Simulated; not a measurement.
# The substitutional impurity W_Ga in GaN (F-43m) at charge +1

One charge state (+1) of a substitutional impurity in GaN (F-43m), run in a cell of 54 host atoms with 1 Ga taken out and 1 W put in.

Method: plane-wave PAW DFT, r2SCAN; relaxation and single points of a defect supercell at fixed charge in a uniform background.

## (1) Starting point

The cell holds 54 atoms: 26 Ga, 27 N and 1 W. Cell: a = 9.542 Å, b = 9.542 Å, c = 9.542 Å, α = 60.0°, β = 60.0°, γ = 60.0°. It derives from GaN (space group F-43m). Nearest the centre at fractional (0.333, 0.667, 0.667): W35 at 0.00 Å, N30 at 1.95 Å, N18 at 1.95 Å, N34 at 1.95 Å, N36 at 1.95 Å, Ga33 at 3.18 Å, Ga17 at 3.18 Å, Ga29 at 3.18 Å. The cell carries charge +1.

As a file:

```xyz
54
Lattice="0.0000 6.7473 6.7473 6.7473 0.0000 6.7473 6.7473 6.7473 0.0000" Properties=species:S:1:pos:R:3 pbc="T T T"
Ga    0.0000    0.0000    0.0000
N     1.1245    1.1245    1.1245
Ga    2.2491    2.2491    0.0000
N     3.3736    3.3736    1.1245
Ga    4.4982    4.4982    0.0000
N     5.6227    5.6227    1.1245
Ga    2.2491    0.0000    2.2491
N     3.3736    1.1245    3.3736
Ga    4.4982    2.2491    2.2491
N     5.6227    3.3736    3.3736
Ga    6.7473    4.4982    2.2491
N     7.8718    5.6227    3.3736
Ga    4.4982    0.0000    4.4982
N     5.6227    1.1245    5.6227
Ga    6.7473    2.2491    4.4982
N     7.8718    3.3736    5.6227
Ga    8.9964    4.4982    4.4982
N    10.1209    5.6227    5.6227
Ga    0.0000    2.2491    2.2491
N     1.1245    3.3736    3.3736
Ga    2.2491    4.4982    2.2491
N     3.3736    5.6227    3.3736
Ga    4.4982    6.7473    2.2491
N     5.6227    7.8718    3.3736
Ga    2.2491    2.2491    4.4982
N     3.3736    3.3736    5.6227
Ga    4.4982    4.4982    4.4982
N     5.6227    5.6227    5.6227
Ga    6.7473    6.7473    4.4982
N     7.8718    7.8718    5.6227
Ga    4.4982    2.2491    6.7473
N     5.6227    3.3736    7.8718
Ga    6.7473    4.4982    6.7473
N     7.8718    5.6227    7.8718
W     8.9964    6.7473    6.7473
N    10.1209    7.8718    7.8718
Ga    0.0000    4.4982    4.4982
N     1.1245    5.6227    5.6227
Ga    2.2491    6.7473    4.4982
N     3.3736    7.8718    5.6227
Ga    4.4982    8.9964    4.4982
N     5.6227   10.1209    5.6227
Ga    2.2491    4.4982    6.7473
N     3.3736    5.6227    7.8718
Ga    4.4982    6.7473    6.7473
N     5.6227    7.8718    7.8718
Ga    6.7473    8.9964    6.7473
N     7.8718   10.1209    7.8718
Ga    4.4982    4.4982    8.9964
N     5.6227    5.6227   10.1209
Ga    6.7473    6.7473    8.9964
N     7.8718    7.8718   10.1209
Ga    8.9964    8.9964    8.9964
N    10.1209   10.1209   10.1209
```

Known beforehand: the electronic dielectric constant, 6.00, and the static one, 10.56, computed on the host (DFPT, PBEsol, on the r2SCAN cell), and a cell off the functional's own equilibrium shifts the ionic part.

The cell's shortest repeat is 9.5 Å.

Spin is on, and the cell's moment is fixed at 2 μB.

## (2) Relaxing the atoms, r2SCAN

Each atom starts 0.05 Å or so off its site in a random direction: a symmetric start keeps its symmetry, and would miss off-centre moves and Jahn–Teller distortions. Forces are taken on a 2×2×2 shifted mesh. The cell holds 1 electron fewer than the neutral one, with a uniform background that keeps it neutral on the whole. The moment is locked at 2 μB to get this spin state; other moments, where tried, are runs of their own.

qp1_M2.relax/input.yaml reads:

```yaml
crystal:
  lattice:
    - [0.0, 6.74729083, 6.74729083]
    - [6.74729083, 0.0, 6.74729083]
    - [6.74729083, 6.74729083, 0.0]
  atoms:
    - { symbol: Ga, position: [0.0, 0.0, 0.0] }
    - { symbol: "N", position: [0.08333333, 0.08333333, 0.08333333] }
    - { symbol: Ga, position: [0.0, 0.0, 0.33333333] }
    - { symbol: "N", position: [0.08333333, 0.08333333, 0.41666667] }
    - { symbol: Ga, position: [0.0, 0.0, 0.66666667] }
    - { symbol: "N", position: [0.08333333, 0.08333333, 0.75] }
    - { symbol: Ga, position: [0.0, 0.33333333, 0.0] }
    - { symbol: "N", position: [0.08333333, 0.41666667, 0.08333333] }
    - { symbol: Ga, position: [0.0, 0.33333333, 0.33333333] }
    - { symbol: "N", position: [0.08333333, 0.41666667, 0.41666667] }
    - { symbol: Ga, position: [0.0, 0.33333333, 0.66666667] }
    - { symbol: "N", position: [0.08333333, 0.41666667, 0.75] }
    - { symbol: Ga, position: [0.0, 0.66666667, 0.0] }
    - { symbol: "N", position: [0.08333333, 0.75, 0.08333333] }
    - { symbol: Ga, position: [0.0, 0.66666667, 0.33333333] }
    - { symbol: "N", position: [0.08333333, 0.75, 0.41666667] }
    - { symbol: Ga, position: [0.0, 0.66666667, 0.66666667] }
    - { symbol: "N", position: [0.08333333, 0.75, 0.75] }
    - { symbol: Ga, position: [0.33333333, 0.0, 0.0] }
    - { symbol: "N", position: [0.41666667, 0.08333333, 0.08333333] }
    - { symbol: Ga, position: [0.33333333, 0.0, 0.33333333] }
    - { symbol: "N", position: [0.41666667, 0.08333333, 0.41666667] }
    - { symbol: Ga, position: [0.33333333, 0.0, 0.66666667] }
    - { symbol: "N", position: [0.41666667, 0.08333333, 0.75] }
    - { symbol: Ga, position: [0.33333333, 0.33333333, 0.0] }
    - { symbol: "N", position: [0.41666667, 0.41666667, 0.08333333] }
    - { symbol: Ga, position: [0.33333333, 0.33333333, 0.33333333] }
    - { symbol: "N", position: [0.41666667, 0.41666667, 0.41666667] }
    - { symbol: Ga, position: [0.33333333, 0.33333333, 0.66666667] }
    - { symbol: "N", position: [0.41666667, 0.41666667, 0.75] }
    - { symbol: Ga, position: [0.33333333, 0.66666667, 0.0] }
    - { symbol: "N", position: [0.41666667, 0.75, 0.08333333] }
    - { symbol: Ga, position: [0.33333333, 0.66666667, 0.33333333] }
    - { symbol: "N", position: [0.41666667, 0.75, 0.41666667] }
    - { symbol: W, position: [0.33333333, 0.66666667, 0.66666667], spin: 2.0 }
    - { symbol: "N", position: [0.41666667, 0.75, 0.75] }
    - { symbol: Ga, position: [0.66666667, 0.0, 0.0] }
    - { symbol: "N", position: [0.75, 0.08333333, 0.08333333] }
    - { symbol: Ga, position: [0.66666667, 0.0, 0.33333333] }
    - { symbol: "N", position: [0.75, 0.08333333, 0.41666667] }
    - { symbol: Ga, position: [0.66666667, 0.0, 0.66666667] }
    - { symbol: "N", position: [0.75, 0.08333333, 0.75] }
    - { symbol: Ga, position: [0.66666667, 0.33333333, 0.0] }
    - { symbol: "N", position: [0.75, 0.41666667, 0.08333333] }
    - { symbol: Ga, position: [0.66666667, 0.33333333, 0.33333333] }
    - { symbol: "N", position: [0.75, 0.41666667, 0.41666667] }
    - { symbol: Ga, position: [0.66666667, 0.33333333, 0.66666667] }
    - { symbol: "N", position: [0.75, 0.41666667, 0.75] }
    - { symbol: Ga, position: [0.66666667, 0.66666667, 0.0] }
    - { symbol: "N", position: [0.75, 0.75, 0.08333333] }
    - { symbol: Ga, position: [0.66666667, 0.66666667, 0.33333333] }
    - { symbol: "N", position: [0.75, 0.75, 0.41666667] }
    - { symbol: Ga, position: [0.66666667, 0.66666667, 0.66666667] }
    - { symbol: "N", position: [0.75, 0.75, 0.75] }
  host:
    repeats: [3, 3, 3]
    atoms:
      - { symbol: Ga, position: [0.0, 0.0, 0.0] }
      - { symbol: "N", position: [0.25, 0.25, 0.25] }
total_charge: 1
basis:
  ecutwfc: 500
  xc_grid: 2
hamiltonian:
  xc: r2scan
  pseudopotentials: { kind: paw, paw: { folder: soft_1 } }
kpoints:
  mp_grid: { grid: [2, 2, 2], shift: [0.5, 0.5, 0.5] }
magnetization:
  spin_polarized: true
  initial_magnetization: 2
  spin_locking: { lock_magnetization: hard }
scf:
  occupations: { method: fixed }
  max_iter: 100
output:
  forces: true
  charged_corrections:
    epsilon: 6.0
    static_epsilon: 10.56
    defect_position: [0.333333, 0.666667, 0.666667]
relax:
  f_tol: 0.02
  max_steps: 80
  random_displacement: { amplitude: 0.05, seed: 3654 }
checkpoint:
  write: "../qp1_M2.relax.run"
  compress: false
  write_wavefunctions: true
  write_every: 100000
```

Run with:

```console
dft run input.yaml --threads 4 --pin off --max-ram 15073MiB --backend cpu --events-out ev --progress --plain --runs-dir out
```

Numbers of over 12 decimals in the logs are rounded to 6 here.

The log of the run:

```text
[... repeated set-up lines and file paths are left out, and long positions are rounded to six places ...]
Warning: This run holds its total moment fixed (magnetization.spin_locking.lock_magnetization: hard) and mixes its density by anderson or broyden (scf.mixing.algorithm, typed or taken by auto). [...]
Engine: dft, aarch64-unknown-linux-gnu
Pseudopotentials: kind: paw
Pseudopotential: Ga, paw, valence charge 13, recommended cutoff 500 eV (meta_gga), soft_1/Ga.paw
Pseudopotential: N, paw, valence charge 5, recommended cutoff 500 eV (meta_gga), soft_1/N.paw
Pseudopotential: W, paw, valence charge 14, recommended cutoff 500 eV (meta_gga), soft_1/W.paw
Functional definition: r2SCAN
  parameter k0 = 0.174
  parameter k1 = 0.065
  parameter a1 = 4.9479
  exchange = r2scan_x(k0 = k0, k1 = k1, a1 = a1)
  correlation = r2scan_c
Crystal: 54 atoms, lattice volume = 614.353 Å³
Basis set: ecut = 500 eV, 15593 PW (Γ), exchange–correlation on 144×144×144 points (8 copies of the dense FFT grid, shifted against one another)
Bands: 298, of which v1, the nominal top of the filled ones, is band 243 counted from 1 (242 counted from 0)
Symmetry: 1 space group operations
k-points: 4 of 8 (time reversal used)
Non-local potential: Ga, projectors of the file, l = 0: 2, l = 1: 2, l = 2: 3, l = 3: 1
Non-local potential: N, projectors of the file, l = 0: 2, l = 1: 2, l = 2: 1
Non-local potential: W, projectors of the file, l = 0: 3, l = 1: 2, l = 2: 2, l = 3: 1
PAW form: soft (Blöchl's): semilocal exchange-correlation on the pseudo side does not see the compensation charge
PAW frozen core: Ga, regenerated for the run's functional (the file was generated under x = pbe(κ = 0.804, μ = 0.219515), c = pbe(β = 0.066725))
PAW frozen core: N, regenerated for the run's functional (the file was generated under x = pbe(κ = 0.804, μ = 0.219515), c = pbe(β = 0.066725))
PAW frozen core: W, regenerated for the run's functional (the file was generated under x = pbe(κ = 0.804, μ = 0.219515), c = pbe(β = 0.066725))
PAW one-centre angular grid: Ga, 590 points (default); XC on 160 Gauss nodes
PAW one-centre angular grid: N, 302 points (default); XC on 160 Gauss nodes
PAW one-centre angular grid: W, 590 points (default); XC on 160 Gauss nodes
Initial density: superposition of atomic densities (chi_scale 0.1, normalization cell, long waves kept (reshape's long-wave potential 0.30 eV rms))
Starting moments: Σ|m| = 2 μB on 1 of 54 sites
Initial wavefunctions: pseudopotential atomic-orbital guess
Functional: x = r2scan, c = r2scan; τ floored in thin density (d = 2e-4 eV/Å³)
SCF iter   1: F=—  HF=-119397.616123 eV  |F-HF|=—  |Δ(HF+E_count)|=         —  Δρ=7.08e-2 (↑7.08e-2 ↓6.28e-2)  dr2=1.16e2  dr2_τ=2.46e0  dr2_m=1.45e0  M=2.000 μB ∫|m|=2.193 μB  β_m=1.20  ethr=3.10e-3  ⟨swp⟩=4.1  Hψ=6335  notcnv=0  defer=409
preconditioner: auto → Resta (q_TF=auto, 2.624 Å⁻¹)  ε∞=4.4  [insulator: Δε(μ)=0.004 eV  Ē_g=17.894 eV  n_scr=168 (ndim 8)  ℏωp=32.8 eV  f_vac=0.000  ε∞_Penn≈4.4]
spin=Collinear: Resta preconditioning applied to the charge; magnetization (m = ρ↑ − ρ↓) channel mixes plain (no charge-response kernel on spin).
SCF iter   2: F=—  HF=-119378.687525 eV  |F-HF|=—  |Δ(HF+E_count)|=    1.89e1  Δρ=4.02e-2 (↑4.02e-2 ↓4.02e-2)  dr2=2.63e1  dr2_τ=4.35e-1  dr2_m=6.72e-1  M=2.000 μB ∫|m|=2.207 μB  β_m=1.20  ethr=3.10e-3  ⟨swp⟩=2.8  Hψ=4607  notcnv=0  defer=422  κ⁻¹=1.0e0(r=1)
SCF iter   3: F=—  HF=-119377.693136 eV  |F-HF|=—  |Δ(HF+E_count)|=   9.94e-1  Δρ=2.35e-2 (↑2.32e-2 ↓2.35e-2)  dr2=8.04e0  dr2_τ=3.16e-2  dr2_m=7.54e-2  M=2.000 μB ∫|m|=2.235 μB  β_m=1.20  ethr=3.10e-3  ⟨swp⟩=2.1  Hψ=4364  notcnv=0  defer=410  κ⁻¹=1.0e-1(r=2)
SCF iter   4: F=—  HF=-119377.284502 eV  |F-HF|=—  |Δ(HF+E_count)|=   4.09e-1  Δρ=1.26e-2 (↑1.19e-2 ↓1.26e-2)  dr2=2.20e0  dr2_τ=1.94e-2  dr2_m=1.26e-2  M=2.000 μB ∫|m|=2.170 μB  β_m=1.20  ethr=1.65e-3  ⟨swp⟩=2.1  Hψ=2797  notcnv=0  defer=415  κ⁻¹=1.9e-2(r=3)
SCF iter   5: F=—  HF=-119377.194252 eV  |F-HF|=—  |Δ(HF+E_count)|=   9.02e-2  Δρ=4.82e-3 (↑4.82e-3 ↓4.70e-3)  dr2=3.66e-1  dr2_τ=4.26e-3  dr2_m=2.88e-3  M=2.000 μB ∫|m|=2.144 μB  β_m=1.20  ethr=4.54e-4  ⟨swp⟩=2.0  Hψ=3456  notcnv=0  defer=419  κ⁻¹=3.0e-3(r=4)
SCF iter   6: F=—  HF=-119377.218085 eV  |F-HF|=—  |Δ(HF+E_count)|=   2.38e-2  Δρ=2.29e-3 (↑2.29e-3 ↓2.26e-3)  dr2=7.58e-2  dr2_τ=7.19e-4  dr2_m=5.25e-4  M=2.000 μB ∫|m|=2.152 μB  β_m=1.20  ethr=7.52e-5  ⟨swp⟩=2.6  Hψ=4001  notcnv=0  defer=424  κ⁻¹=8.6e-4(r=5)
SCF iter   7: F=—  HF=-119377.250309 eV  |F-HF|=—  |Δ(HF+E_count)|=   3.22e-2  Δρ=1.50e-3 (↑1.50e-3 ↓1.50e-3)  dr2=2.34e-2  dr2_τ=1.72e-4  dr2_m=2.76e-4  M=2.000 μB ∫|m|=2.157 μB  β_m=1.20  ethr=1.56e-5  ⟨swp⟩=3.5  Hψ=3947  notcnv=0  defer=424  κ⁻¹=7.5e-5(r=6)
SCF iter   8: F=—  HF=-119377.261975 eV  |F-HF|=—  |Δ(HF+E_count)|=   1.17e-2  Δρ=6.43e-4 (↑6.43e-4 ↓5.88e-4)  dr2=4.80e-3  dr2_τ=3.01e-5  dr2_m=7.80e-5  M=2.000 μB ∫|m|=2.149 μB  β_m=1.20  ethr=4.81e-6  ⟨swp⟩=3.0  Hψ=3311  notcnv=0  defer=424  κ⁻¹=3.3e-5(r=7)
SCF iter   9: F=—  HF=-119377.262672 eV  |F-HF|=—  |Δ(HF+E_count)|=   6.97e-4  Δρ=2.02e-4 (↑2.02e-4 ↓1.49e-4)  dr2=6.52e-4  dr2_τ=1.15e-5  dr2_m=4.76e-5  M=2.000 μB ∫|m|=2.147 μB  β_m=1.20  ethr=9.87e-7  ⟨swp⟩=3.0  Hψ=4340  notcnv=0  defer=424  κ⁻¹=9.0e-6(r=8)
[...]
relax step   4: F+E_penalty+E_count = -119378.54390560 eV  Δ(F+E_penalty+E_count) = -4.622e-4 eV  max|allowed force component| = 4.208e-3 eV/Å  Δτ_max = 0.0030 Å  (7 SCF iters, accepted)
NSCF: frozen V_eff on 4 k-points
the band table was solved once a step of the walk had ended and its energy, with any forces and stress, was formed, with the checks that follow a solve (9413 applications of the Hamiltonian). They found nothing against the state; [...]
iter 1 solved again at ethr=1.21e-11 eV; its pass at ethr=3.10e-3 eV (dr2=5.88e-8 eV) is discarded
SCF iter   1: F=—  HF=-119378.543906 eV  |F-HF|=—  |Δ(HF+E_count)|=         —  Δρ=1.81e-6 (↑1.68e-6 ↓1.81e-6)  dr2=5.88e-8  dr2_τ=5.77e-10  dr2_m=1.60e-9  M=2.000 μB ∫|m|=2.153 μB  β_m=1.20  ethr=1.21e-11  ⟨swp⟩=1.0  Hψ=6624  notcnv=0
SCF iter   2: F=-119378.543906 eV  HF=-119378.543906 eV  |F-HF|=5.69e-9  |Δ(HF+E_count)|=   8.48e-9  Δρ=1.21e-6 (↑1.15e-6 ↓1.21e-6)  dr2=3.07e-8  dr2_τ=1.46e-10  dr2_m=8.96e-11  M=2.000 μB ∫|m|=2.153 μB  ethr=1.21e-11  ⟨swp⟩=3.0  Hψ=5547  notcnv=0
SCF 5 converged in 2 iterations: F = -119378.543906 eV  dr2 = 3.07e-8
NSCF: frozen V_eff on 4 k-points
the band table was solved once a step of the walk had ended and its energy, with any forces and stress, was formed, with the checks that follow a solve (7142 applications of the Hamiltonian). They found nothing against the state; [...]
SCF converged after 2 iterations
Stability not checked: this state was not tested for a lower state beside it, because the mixer in use, unlike msr1, does not test its closes by its own steps (another_mixer; see scf.mixing.algorithm and scf.lower_state_search)
Magnetization: 2.0000 μB (244.0000 up, 242.0000 down)
Absolute magnetization: 2.1484 μB (∫|ρ↑−ρ↓|, with the PAW one-centre terms)
Spin contamination: 0.0074 ħ² per cell (⟨S²⟩ above its minimum at these occupations)
Per-site moments (μB) at R_I (Å): [(-8.331803112440095e-6, 0.802277), (-7.196485925979474e-5, 0.800579), (-7.42305541940338e-6, 0.802258), [... 51 left out ...]
Free energy (F): -119378.543906 eV
Harris-Foulkes:  -119378.543906 eV  (|F-HF|=5.69e-9)
Internal energy: -119378.543906 eV  (E = F + TS)
E sigma→0 (E₀):  -119378.543906 eV
Fermi energy:    11.725659 (↑ 11.725659, ↓ 9.578653) eV
--- Per-component energies (eV) ---
  E_band       = -513.253731
  E_kinetic    = 6798.303506
  E_local      = -37582.152919  (includes V_loc(G=0)·N_el)
  E_nonlocal   = -1368.763901
  E_hartree    = 23666.633385
  E_xc         = -3313.027673
  E_vxc        = -3964.423468  (∫ρ·V_xc dr)
  E_paw        = -64413.915372  (= ΣΔE_a)
  E_vpaw       = -11945.322281  (= ΣTr[D̂ρ^β])
  E_aug_tail   = 0.000508  (compensation charges beyond the density's cutoff)
  E_vtau       = 215.837064  (kinetic-family band-sum trace: ∫τ·v_τ [+ j·A + Jᵃ·Aᵃ] dr)
  E_ewald      = -43147.255337
  E_core_change = -18.366102  (= ΣΔE_core)
  E_smearing   = -0.000000  (= −TS)
  E_closure    = 0.000000  (closes the sum)
  E_deformation_potential = 18.380687  (in the stress; not in F)
  Σ components = -119378.543906   (vs F -119378.543906, Δ=0.00e0)
--- Forces (eV/Å), atoms counted from 1 ---
  atom   1  Ga    -0.00041616    -0.00134852    -0.00053734
  atom   2  N     -0.00008910    -0.00032658    -0.00000994
  [... 14 atoms left out ...]
  atom  17  Ga     0.00063962     0.00213948     0.00046659
  atom  18  N      0.00141079    -0.00143062    -0.00074341
  [... 6 atoms left out ...]
  atom  25  Ga    -0.00033239     0.00055625     0.00094054
  [... 3 atoms left out ...]
  atom  29  Ga     0.00113326    -0.00004244    -0.00026708
  atom  30  N     -0.00419749     0.00304201    -0.00267047
  [... 2 atoms left out ...]
  atom  33  Ga    -0.00057262     0.00136939     0.00065973
  atom  34  N     -0.00092000    -0.00136038     0.00007471
  atom  35  W      0.00225588     0.00014149     0.00083463
  atom  36  N      0.00103317     0.00054064     0.00127209
  [... 10 atoms left out ...]
  atom  47  Ga    -0.00039457    -0.00056369     0.00068194
  [... 7 atoms left out ...]
  max |Σ_I F_I| component: 2.77e-3 eV/Å
--- Charged-cell corrections in eV (Makov–Payne, q = +1.000 e, ε = 10.560) ---
  F (periodic)     = -119378.543906  (uncorrected; the corrections below are reported, never added to it)
  E_corr1          = +0.231646  (monopole, q²α_M/2εL)
  F Makov-Payne    = -119378.312260  (F + E_corr1; no measured alignment; for a localised charge, not one spread in a band: unchecked)
  no potential alignment in this run, which stands beside a crystal: run the host's input off dft write-host-input, and read the two finished runs by dft place-levels (neither reads a slab, a wire or a sheet, whose cell leaves a vacuum)
--- Band table (eV; the first three rows and the last of 8) ---
  k-point 0 ↑: bands = ["-65.1385", "-29.0505", "-29.0503", "-29.0503", [... 290 left out ...] "18.9304", "19.2062", "19.2723", "19.2727"]
  k-point 1 ↑: bands = ["-65.1385", "-29.0505", "-29.0503", "-29.0503", [... 290 left out ...] "18.7259", "19.1359", "19.1981", "19.2590"]
  [... further k-points left out ...]
--- Relaxed structure (4 steps of the walk, 4 accepted, 0 SCFs on fresh bases) ---
  F+E_penalty+E_count = -119378.54390560 eV   max|allowed force component| = 4.208e-3 eV/Å
  atoms:
    - { symbol: Ga, position: [-0.000130, 0.000214, 0.000591] }
    - { symbol: N, position: [0.083611, 0.083186, 0.083511] }
    [... 14 atoms left out ...]
    - { symbol: Ga, position: [-0.002644, 0.665520, 0.665840] }
    - { symbol: N, position: [0.078748, 0.751444, 0.751819] }
    [... 6 atoms left out ...]
    - { symbol: Ga, position: [0.332546, 0.330286, 0.005108] }
    [... 3 atoms left out ...]
    - { symbol: Ga, position: [0.332567, 0.330322, 0.665833] }
    - { symbol: N, position: [0.418501, 0.411714, 0.751805] }
    [... 2 atoms left out ...]
    - { symbol: Ga, position: [0.332552, 0.665527, 0.330649] }
    - { symbol: N, position: [0.418556, 0.751458, 0.412009] }
    - { symbol: W, position: [0.333578, 0.666522, 0.666833] }
    - { symbol: N, position: [0.418485, 0.751418, 0.751781] }
    [... 10 atoms left out ...]
    - { symbol: Ga, position: [0.671812, 0.330275, 0.665872] }
    [... 7 atoms left out ...]
```

The job ended after 11 min (4 threads of Arm Neoverse V2, shared host; peak memory 6.2 GiB).

The steps of the relaxation:

| step | energy less that of the first step (eV) | largest force component (eV/Å) |
| --- | --- | --- |
| 1 | 0.0000 | 1.8991 |
| 2 | -0.9718 | 0.9590 |
| 3 | -1.2803 | 0.0535 |
| 4 | -1.2808 | 0.0042 |

The atoms that moved most (Å, from the sites as typed, ahead of the random displacement, the mean shift of all atoms taken out):

| atom | dx | dy | dz | length |
| --- | --- | --- | --- | --- |
| Ga51 | -0.026 | 0.014 | 0.026 | 0.040 |
| Ga13 | 0.026 | 0.014 | -0.026 | 0.040 |
| Ga25 | 0.014 | 0.026 | -0.026 | 0.040 |
| Ga21 | 0.014 | -0.026 | 0.026 | 0.040 |
| Ga47 | -0.026 | 0.026 | 0.014 | 0.040 |
| Ga31 | 0.026 | 0.026 | -0.014 | 0.040 |
| Ga23 | 0.026 | -0.014 | 0.026 | 0.040 |
| Ga17 | -0.014 | -0.026 | -0.026 | 0.040 |

The largest force component ends at 0.0042 eV/Å, within the tolerance of 0.02 eV/Å. The energy fell by 1.28 eV, counted from the randomly displaced start.

Neighbours of W35 at the end:

| atom | distance (Å) |
| --- | --- |
| N36 | 1.985 |
| N30 | 1.985 |
| N34 | 1.985 |
| N18 | 1.985 |
| Ga33 | 3.218 |
| Ga29 | 3.218 |
| Ga5 | 3.218 |
| Ga21 | 3.218 |
| Ga17 | 3.218 |
| Ga23 | 3.218 |
| Ga53 | 3.218 |
| Ga51 | 3.218 |
| Ga47 | 3.218 |
| Ga31 | 3.218 |
| Ga25 | 3.218 |
| Ga13 | 3.218 |

[end of part 1 of 2]

[Logs are printed without paths, hosts, clocks, repeated set-up lines and the standing remarks that a program may print on its own settings, such as how far it seeks lower states.]

[Hosts, paths, dates, database ids (printed as entryN), source tags and the programs' standing remarks are cut or masked in the printed files.]

[A defect's name tells the site on which it was built; relaxed atoms can leave that site.]

[For some hosts the program warned that the k-mesh of the response run may be too coarse for force constants and the static dielectric constant; such warnings are not shown here.]
